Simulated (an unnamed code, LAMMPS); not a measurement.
**What do other settings change for amorphous Ge (61 atoms)?**

Density of this cell: 5.25 g/cm³. The cell holds 61 atoms: 61 Ge. Cell: a = 11.188 Å, b = 11.188 Å, c = 11.188 Å, α = 90.0°, β = 90.0°, γ = 90.0°. 61 atoms (61 Ge) placed at random at 5.25 g/cm³, melted at 3500 K for 10 ps at fixed volume with the Tersoff potential (Tersoff, Phys. Rev. B 39, 5566 (1989)). Quenched from 3500 K to 500 K at 3 K/ps and fixed volume, held 5 ps.

Geometry: as built.

Reference run: Kohn-Sham DFT, PBE, PAW (set soft_2), plane waves (unnamed code), cutoff 420 eV, Γ point, fermi-dirac smearing of 0.025 eV.

- r.m.s. force component: 0.5531 eV/Å
- pressure: 3.648 GPa
- spacing of highest filled and lowest empty level: 0.0481 eV
- SCF cycles: 11
- time: 29 s on 4 threads of Arm Neoverse V2, shared host

**Question.** The same geometry is run again with each of these changes. How far do the results move, and how long does each run take?
- functional r2SCAN (500 eV)
- cutoff 200 eV
- k-mesh 2×2×2
- spin polarised
- cutoff 250 eV
- functional PBEsol
- accuracy = "medium", scf.occupations.method = "methfessel_paxton" and scf.occupations.width = 0.001

Differences are against the plane-wave reference (Kohn-Sham DFT, PBE, PAW (set soft_2), plane waves), whose r.m.s. force component is 0.553 eV/Å. Energies are set beside the reference only for runs with its functional, potentials and electron count. The program adds a Pulay correction for the finite basis to its stress, so pressure follows the cutoff otherwise than in a code without one. Times are for 4 threads of Arm Neoverse V2, shared host. The reference's time includes ELF and grids, which some other runs skip.

| run | Δ force, r.m.s. (meV/Å) | share of r.m.s. force (%) | Δ energy (meV/atom) | Δ pressure (GPa) | cycles | time | host memory (GiB) |
| --- | --- | --- | --- | --- | --- | --- | --- |
| reference | - | - | - | - | 11 | 29 s | 2.1 |
| functional r2SCAN (500 eV) | 97.0 | 17.5 | - | -2.62 | 12 | 75 s | 4.5 |
| cutoff 200 eV | 215 | 38.9 | 8322 | -3.38 | 12 | 14 s | 0.94 |
| k-mesh 2×2×2 | 155 | 28.1 | -42.8 | -0.606 | 9 | 5.4 min | 6.1 |
| spin polarised § | 0.014 | 0.0025 | 0 | 0 | 24 | 88 s | 3.5 |
| cutoff 250 eV | 48.0 | 8.68 | 1253 | 0.169 | 12 | 17 s | 1.2 |
| functional PBEsol | 35.9 | 6.49 | - | -2.91 | 11 | 31 s | 2.1 |
| accuracy = "medium", scf.occupations.method = "methfessel_paxton" and scf.occupations.width = 0.001 | 41.8 | 7.57 | 0.698 | 0.0109 | 15 | 30 s | 2.0 |

§ No starting moments were typed, so this run doesn't test for magnetism.

Among the changes of functional, dispersion, potentials or spin set against this reference that can be judged, functional r2SCAN (500 eV) moves the forces most, by 97 meV/Å r.m.s. (18 %). Left aside, for changing more than the model or being in doubt: spin polarised (0.014 meV/Å). Among numerical settings the force difference runs from 42 meV/Å (accuracy = "medium", scf.occupations.method = "methfessel_paxton" and scf.occupations.width = 0.001) to 215 meV/Å (cutoff 200 eV). The tighter setting k-mesh 2×2×2 moves forces by 28 %, so the reference isn't converged in that respect. 

[Hosts, paths, dates, database ids (printed as entryN), source tags and the programs' standing remarks are cut or masked in the printed files.]
